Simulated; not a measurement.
# Charge state 0 of V_Ca-H in CaO (Fm-3m), part 2 of 2

One charge state (0) of a complex in CaO (Fm-3m), run in a cell of 54 host atoms with 1 Ca taken out and 1 H put in.

Plane-wave PAW DFT, r2SCAN; relaxation and single points of a defect supercell.

So far. Step 2 (Geometry, r2SCAN): After 60 cycles the residual stands at 0.13, against 0.43 at cycle 31 and a least value of 0.058. The cap of 60 cycles in the input ended the loop. Step 3 (Relaxation): Neighbours of the added atoms: H54: O28 0.97, Ca35 2.68, Ca33 2.68 Å.

### Step 4. Levels and charges at this geometry

Level of this step: plane-wave PAW DFT, r2SCAN; single point of a neutral defect supercell on the structure relaxed with r2SCAN; PAW set soft_1.

Defect states can disperse in a cell of this size, so the energy is taken again at a 2×2×2 shifted mesh, on the relaxed structure. This run also reports how far each state near the gap is spread, and the spin density at the nuclei.

The sampling is now a 2×2×2 shifted mesh.

q0_M1.point/input.yaml

```yaml
crystal:
  checkpoint: "../q0_M1.relax_smeared.run"
  host: checkpoint
basis:
  ecutwfc: 500
  xc_grid: 2
hamiltonian:
  xc: r2scan
  pseudopotentials: { kind: paw, paw: { folder: soft_1 } }
kpoints:
  mp_grid: { grid: [2, 2, 2], shift: [0.5, 0.5, 0.5] }
magnetization:
  spin_polarized: true
  initial_magnetization: 1
  spin_locking: { lock_magnetization: hard }
scf:
  occupations: { method: fermi_dirac, width: 0.01 }
  max_iter: 60
output:
  forces: true
  eigenvalues: true
  charged_corrections:
    epsilon: 3.85
    static_epsilon: 16.67
    defect_position: [0.666667, 0.666667, 0.333333]
  eigenstates: { localisation: true }
  populations: true
  efg: {}
  band_densities: [{ bands: [v1, v1] }, { bands: [c1, c1] }]
  write_density: true
  write_potential: true
  volumetric_format: npy
checkpoint:
  read: "../q0_M1.relax_smeared.run"
  write: "../q0_M1.point.run"
  compress: false
  write_wavefunctions: false
  write_every: 100000
```

Run with:

```bash
> dft run input.yaml --threads 4 --pin off --max-ram 15073MiB --backend cpu --events-out ev --progress --plain --runs-dir out
```

Numbers of over 12 decimals in the logs are rounded to 6 here.

The program printed:

```text
[...]
crystal.checkpoint: the structure is that of <dir>, a `relax` run, at its step 6: its result, under r2scan at a charge of 0 e; 54 atoms read, 0 with a starting moment; crystal.structure_sha256 for this input is
[...]
Crystal: 54 atoms, lattice volume = 744.345 Å³
Basis set: ecut = 500 eV, 18883 PW (Γ), exchange–correlation on 150×150×150 points (8 copies of the dense FFT grid, shifted against one another)
Bands: 266, of which v1, the nominal top of the filled ones, is band 212 counted from 1 (211 counted from 0)
Symmetry: 1 space group operations
[...]
k-points: 4 of 8 (time reversal used)
[...]
Stability of the state it starts from, as read at its close in the collinear treatment: not read, because the mixer in use, unlike msr1, does not test its closes by its own steps (another_mixer); its run was given moments
Starting moments: Σ|m| = 1 μB on 54 of 54 sites; this step starts from the density that it was given
[...]
SCF iter  14: F=-62828.176457 eV  HF=-62828.176457 eV  |F-HF|=3.19e-9  |Δ(HF+E_count)|=   1.13e-8  Δρ=4.55e-7 (↑4.43e-7 ↓4.55e-7)  dr2=3.20e-9  dr2_τ=8.16e-11  dr2_m=4.02e-11  M=1.000 μB ∫|m|=1.199 μB  ethr=4.58e-12  ⟨swp⟩=7.0  Hψ=9851  notcnv=0
SCF 1 converged in 14 iterations: F = -62828.176457 eV  dr2 = 3.20e-9
[...]
this state was not tested for a lower state beside it, because the mixer in use, unlike msr1, does not test its closes by its own steps (another_mixer; see scf.mixing.algorithm and scf.lower_state_search)
SCF converged after 14 iterations
Magnetization: 1.0000 μB (212.0000 up, 211.0000 down)
Absolute magnetization: 1.2014 μB (∫|ρ↑−ρ↓|, with the PAW one-centre terms)
[...]
Per-site moments (μB) at R_I (Å): [(-0.000360341, 0.923962), (0.045464, 0.987640), (-0.000635668, 0.987214), [... 51 left out ...]
Free energy (F): -62828.176457 eV
[...]
Internal energy: -62828.171944 eV  (E = F + TS)
E sigma→0 (E₀):  -62828.174200 eV
Entropy (-TS):   -0.004513 eV (-0.084 meV/atom)
Fermi energy:    7.010320 (↑ 9.290171, ↓ 7.010312) eV
[...]
--- Forces (eV/Å), atoms counted from 1 ---
  atom   1  Ca     0.02335990     0.02023703     0.09998486
  atom   2  O     -0.00108829    -0.00214287    -0.00521051
  [... 10 atoms left out ...]
  atom  13  Ca    -0.08257913    -0.00054173    -0.02483692
  [... 14 atoms left out ...]
  atom  28  O      0.00163613     0.00429389    -0.01569178
  [... 3 atoms left out ...]
  atom  32  O     -0.01480570     0.04792647     0.02394030
  [... 1 atom left out ...]
  atom  34  O     -0.04889077     0.01483339    -0.00569703
  [... 2 atoms left out ...]
  atom  37  Ca    -0.00191600    -0.07666292    -0.02832886
  [... 1 atom left out ...]
  atom  39  Ca     0.07774117     0.00388883    -0.01209822
  [... 4 atoms left out ...]
  atom  44  O      0.05032100    -0.01429927     0.01959153
  [... 1 atom left out ...]
  atom  46  O      0.01497959    -0.04700983    -0.00774552
  [... 3 atoms left out ...]
  atom  50  O     -0.01039380    -0.01329230    -0.01907339
  [... 3 atoms left out ...]
  atom  54  H     -0.00384317     0.00027459     0.01252421
  max |Σ_I F_I| component: 4.05e-2 eV/Å
--- PAW observables at the nuclei: V_zz in 10²¹ V/m², potentials from the cell's mean, atoms counted from 1 ---
  [... 24 lines on atoms farther from the defect left out ...]
  atom  13  Ca V_zz =    +0.953967   η = 0.4957   by run symmetry: allowed
            electrostatic potential = -2216.315270 V   contact ρ = 41613.915788 e/Å³   contact ρ_s (e/Å³): all electrons -0.034456, valence -0.035669
  [... 28 lines on atoms farther from the defect left out ...]
  atom  28  O  V_zz =   +13.120484   η = 0.0044   by run symmetry: allowed
[...]
atom  32  O  V_zz =    +2.495750   η = 0.1516   by run symmetry: allowed
[...]
atom  34  O  V_zz =    +2.617578   η = 0.1184   by run symmetry: allowed
[...]
atom  37  Ca V_zz =    +0.953215   η = 0.4695   by run symmetry: allowed
[...]
atom  39  Ca V_zz =    +0.940963   η = 0.5026   by run symmetry: allowed
[...]
atom  44  O  V_zz =    +2.507105   η = 0.1499   by run symmetry: allowed
[...]
atom  46  O  V_zz =    +2.574785   η = 0.1218   by run symmetry: allowed
[...]
atom  50  O  V_zz =    +0.622985   η = 0.5461   by run symmetry: allowed
[...]
atom  54  H  V_zz =    +4.070642   η = 0.0001   by run symmetry: allowed
[...]
--- Band table (eV; the first three rows and the last of 8) ---
[...]
[... further k-points left out ...]
--- Löwdin populations: 54 sites ---
  site symbol       q [e]    m [muB]
     0     Ca      8.3324    -0.0013
     1      O      7.3424     0.0479
  [... 10 atoms left out ...]
    12     Ca      8.3298    -0.0017
  [... 14 atoms left out ...]
    27      O      7.0726     0.0010
  [... 3 atoms left out ...]
    31      O      7.2994     0.1376
  [... 1 atom left out ...]
    33      O      7.2970     0.1422
  [... 2 atoms left out ...]
    36     Ca      8.3298    -0.0017
  [... 1 atom left out ...]
    38     Ca      8.3297    -0.0018
  [... 4 atoms left out ...]
    43      O      7.2992     0.1381
  [... 1 atom left out ...]
    45      O      7.2979     0.1406
  [... 3 atoms left out ...]
    49      O      7.3391     0.0665
  [... 3 atoms left out ...]
    53      H      0.6315    -0.0016
  spilling = 0.018096 (of n_electrons = 423.000000)
--- Band densities, each state counted as filled ---
  window                                       electrons  max residual (eV)  cut levels
  bands: [v1, v1]                    1.000000 + 1.000000             6.8e-6           0
  bands: [c1, c1]                    1.000000 + 1.000000             1.4e-4           0
```

Elapsed: 4.7 min, on 4 threads of Arm Neoverse V2, shared host; peak memory 5.2 GiB.

Under r2SCAN at a 2×2×2 shifted mesh the largest force component on this structure is 0.10 eV/Å.

States next to the filling edge at the first k-point, on the run's own zero (eigenstates.tsv). The participation number counts the atoms that a state is spread over, of 54; bands count from 0.

| spin | band | energy (eV) | occupation | participation | largest share on | share |
| --- | --- | --- | --- | --- | --- | --- |
| down | 204 | 6.714 | 1.00 | 24.1 | O50 | 0.09 |
| down | 205 | 6.723 | 1.00 | 19.0 | O44 | 0.10 |
| down | 206 | 6.762 | 1.00 | 21.9 | O50 | 0.08 |
| down | 207 | 6.823 | 1.00 | 13.4 | O50 | 0.22 |
| down | 208 | 6.884 | 1.00 | 16.9 | O50 | 0.15 |
| down | 209 | 6.897 | 1.00 | 13.7 | O34 | 0.13 |
| down | 210 | 7.032 | 0.10 | 18.0 | O50 | 0.16 |
| down | 211 | 7.095 | 0.00 | 13.4 | O44 | 0.12 |
| down | 212 | 11.858 | 0.00 | 41.9 | Ca5 | 0.04 |
| down | 213 | 11.880 | 0.00 | 43.7 | Ca5 | 0.03 |
| down | 214 | 11.901 | 0.00 | 43.9 | Ca31 | 0.04 |
| up | 206 | 6.653 | 1.00 | 22.2 | O44 | 0.08 |
| up | 207 | 6.673 | 1.00 | 20.4 | O50 | 0.11 |
| up | 208 | 6.685 | 1.00 | 6.4 | O50 | 0.38 |
| up | 209 | 6.798 | 1.00 | 27.4 | O48 | 0.06 |
| up | 210 | 6.921 | 1.00 | 27.1 | O2 | 0.05 |
| up | 211 | 6.931 | 1.00 | 27.9 | O50 | 0.06 |
| up | 212 | 11.858 | 0.00 | 41.8 | Ca5 | 0.04 |
| up | 213 | 11.881 | 0.00 | 43.7 | Ca5 | 0.03 |
| up | 214 | 11.902 | 0.00 | 43.9 | Ca31 | 0.04 |
| up | 215 | 12.360 | 0.00 | 41.2 | Ca29 | 0.06 |
| up | 216 | 12.377 | 0.00 | 41.7 | Ca29 | 0.05 |

Valence electrons by atom (Löwdin), nearest atoms first, with the excess over far atoms of the same element, which can also hold differences between inequivalent host sites (the log counts sites from 0):

| atom | distance from the centre (Å) | electrons | excess |
| --- | --- | --- | --- |
| H54 | 1.36 | 0.631 | - |
| O28 | 2.33 | 7.073 | -0.279 |
| O32 | 2.55 | 7.299 | -0.052 |
| O34 | 2.56 | 7.297 | -0.054 |
| O44 | 2.56 | 7.299 | -0.052 |
| O46 | 2.57 | 7.298 | -0.053 |
| O50 | 2.57 | 7.339 | -0.012 |
| Ca37 | 3.30 | 8.330 | -0.004 |

The largest moments in the atoms' spheres: O34 0.13, O46 0.13, O44 0.13, O32 0.12, O6 0.08, O50 0.06 μB.

Contact couplings A = (2/3) μ0 ge μB gN μN ρs / (2S h), for each element's most abundant magnetic isotope:

| atom | isotope | distance from the centre (Å) | contact spin density (e/Å³) | A (MHz) |
| --- | --- | --- | --- | --- |
| O34 | 17O | 2.56 | 0.124 | -11.2 |
| O46 | 17O | 2.57 | 0.123 | -11.0 |
| O44 | 17O | 2.56 | 0.120 | -10.8 |
| O32 | 17O | 2.55 | 0.120 | -10.8 |
| O6 | 17O | 7.14 | 0.0800 | -7.2 |
| O50 | 17O | 2.57 | 0.0509 | -4.6 |
| O2 | 17O | 5.36 | 0.0417 | -3.7 |
| O48 | 17O | 5.36 | 0.0407 | -3.7 |
| O36 | 17O | 5.36 | 0.0405 | -3.6 |
| O4 | 17O | 5.36 | 0.0397 | -3.6 |

Spin density in the ac plane at fractional y = 0.667, through the centre, with atoms of Ca within 0.45 Å of it.

Ten even steps from '0' (-1.23 × 1e-3 e/Å³) to '9' (0.04 × 1e-3 e/Å³), each cell a mean:
```
45688889877888888730268877886
77888889988898899853368888898
89998889999998899865578889998
89998889988998889865678888998
89999889998999888765689988998
99999887889988888744689988998
88999886467888888720378888998
77888887555787778630268888887
77888889865787666642258888887
88899999988898776544568888898
89999999999998898632467889998
89999999999998888631256778998
89999999999988877642257777898
88999988889988776654358987888
78898887667998776665557888876
56888886555798876666666677874
55688888866788997656666677775
77788899988887899644566778887
89998999999987789632456778888
88999999999998767531257778888
88999999999998877631258887888
88999999889999888754357888888
68998888778988888644566677886
45788888777888888631267667874
```
Columns run along a (10.2 Å), rows up along c (10.2 Å). Atoms in or near the plane, at fractional coordinates: Ca at (0.99, 0.01), Ca at (0.99, 0.33), Ca at (0.00, 0.67), Ca at (0.33, 0.00), Ca at (0.33, 0.33), Ca at (0.33, 0.67), Ca at (0.67, 0.01), Ca at (0.67, 0.66).

Electrostatic potential energy in the ac plane at fractional y = 0.667, through the centre, with atoms of Ca within 0.45 Å of it. With pseudopotentials it is smooth inside the atoms' cores, unlike the true potential.

Ten even steps from '0' (-58 eV) to '9' (13 eV), each cell a mean:
```
02589998510268999741037899862
55689999864468999986557899987
88899999988889999999888999999
99999999999999999999999999999
99999998899999999999999999989
88999987668999998777899998766
36899985213789997423689998631
02689986100379998400158999730
01489998520268999730037999862
54689999875578999975357899987
88889999998889999998878999999
99999999999999999999999999999
99999999999999999999999999989
89999987778999999999999998767
47899986325799999999999998632
03799986100489999999999998620
01589998410268999999999999851
44689999854468999999999999986
88889999988788999999999999999
99999999999999999999999999999
99999998899999999889999999888
78999987678999998667899998766
26899986224799997411489998621
02689986100379998500058998720
```
Columns run along a (10.2 Å; values clipped at the 3rd and 97th percentile), rows up along c (10.2 Å). Atoms in or near the plane, at fractional coordinates: Ca at (0.99, 0.01), Ca at (0.99, 0.33), Ca at (0.00, 0.67), Ca at (0.33, 0.00), Ca at (0.33, 0.33), Ca at (0.33, 0.67), Ca at (0.67, 0.01), Ca at (0.67, 0.66).

Valence density in the ac plane at fractional y = 0.667, through the centre, with atoms of Ca within 0.45 Å of it. It is the smooth field of the valence electrons, not physical close to the nuclei.

Ten even steps from '0' (0.0 e/Å³) to '9' (6.4 e/Å³), each cell a mean:
```
76200000268610000037741000015
22100000013310000001220000000
00000000000000000000000000000
00000000000000000000000000000
00000000000000000000000000000
00000001210000000110000000011
41000002564100000354200000146
95100001698400000379620000149
87300000267510000148841000015
23200000012210000012421000001
00000000000000000000000000000
00000000000000000000000000000
00000000000000000000000000000
00000000100000000000000000011
31000002452000000000000000146
84100001698300000000000000159
86200000378510000000000000026
33100000023310000000000000001
00000000000000000000000000000
00000000000000000000000000000
00000000000000000000000000000
00000000110000000121000000122
51000002563100000366300000257
95100001698400000279720000159
```
Columns run along a (10.2 Å), rows up along c (10.2 Å). Atoms in or near the plane, at fractional coordinates: Ca at (0.99, 0.01), Ca at (0.99, 0.33), Ca at (0.00, 0.67), Ca at (0.33, 0.00), Ca at (0.33, 0.33), Ca at (0.33, 0.67), Ca at (0.67, 0.01), Ca at (0.67, 0.66).

From the caveats of place-levels on the r2SCAN run of this state at a 2×2×2 shifted mesh, each cut to its opening words:

- charge 0 (1 μB): its alignment with the host at atomic sites is doubtful: the cell is too small to show whether the defect's potential has decayed: take a larger one
- charge 0 (1 μB): flagged: stability check not made

### Step 5. What came out

```
charge                                                                 : 0
total moment                                                           : 1.00 μB, locked in the input
energy gained in the first finished relaxation of this state as set up : 1.23 eV, from the start as set up
largest displacement from the places given at the start                : 0.17 Å
atoms nearest to the centre                                            : H 1.36, O 2.33, O 2.55, O 2.56, O 2.56, O 2.57, O 2.57 Å
states at the filling edge                                             : filled in part
largest moment in an atom's sphere                                     : 0.13 μB on O34; 3 others come within a tenth of that
```

What this shows: At charge 0 the cell relaxes by 1.23 eV from its start (a figure that depends in part on that start) in its first finished relaxation; after the last one (r2SCAN) atoms stand up to 0.17 Å from the places given at the start. place-levels (r2SCAN) holds charge 0 at 1 μB, and puts (+1/0) at 0.00 eV (with band filling) and (0/−1) at 0.14 eV above the valence top, with a gap of 4.20 eV. The energy fell by 1.234 eV from the randomly displaced start; against the sites as typed, O50 ends farthest off, by 0.17 Å, once the mean shift is taken out. Under r2SCAN at a 2×2×2 shifted mesh, some levels at the filling edge are filled in part, under a smearing of 0.01 eV. Under r2SCAN the spin or a carrier reads as spread out; as far as it is, those hyperfine couplings shrink as the cell grows and aren't those of a centre alone. Fixed occupations did not converge here, and a width of 0.01 eV did. What this leaves open: r2SCAN makes the gap too small and tends to spread out bound carriers.

[Logs are printed without paths, hosts, clocks, repeated set-up lines and the standing remarks that a program may print on its own settings, such as how far it seeks lower states.]

[Hosts, paths, dates, database ids (printed as entryN), source tags and the programs' standing remarks are cut or masked in the printed files.]

[A defect's name tells the site on which it was built; relaxed atoms can leave that site.]

[For some hosts the program warned that the k-mesh of the response run may be too coarse for force constants and the static dielectric constant; such warnings are not shown here.]
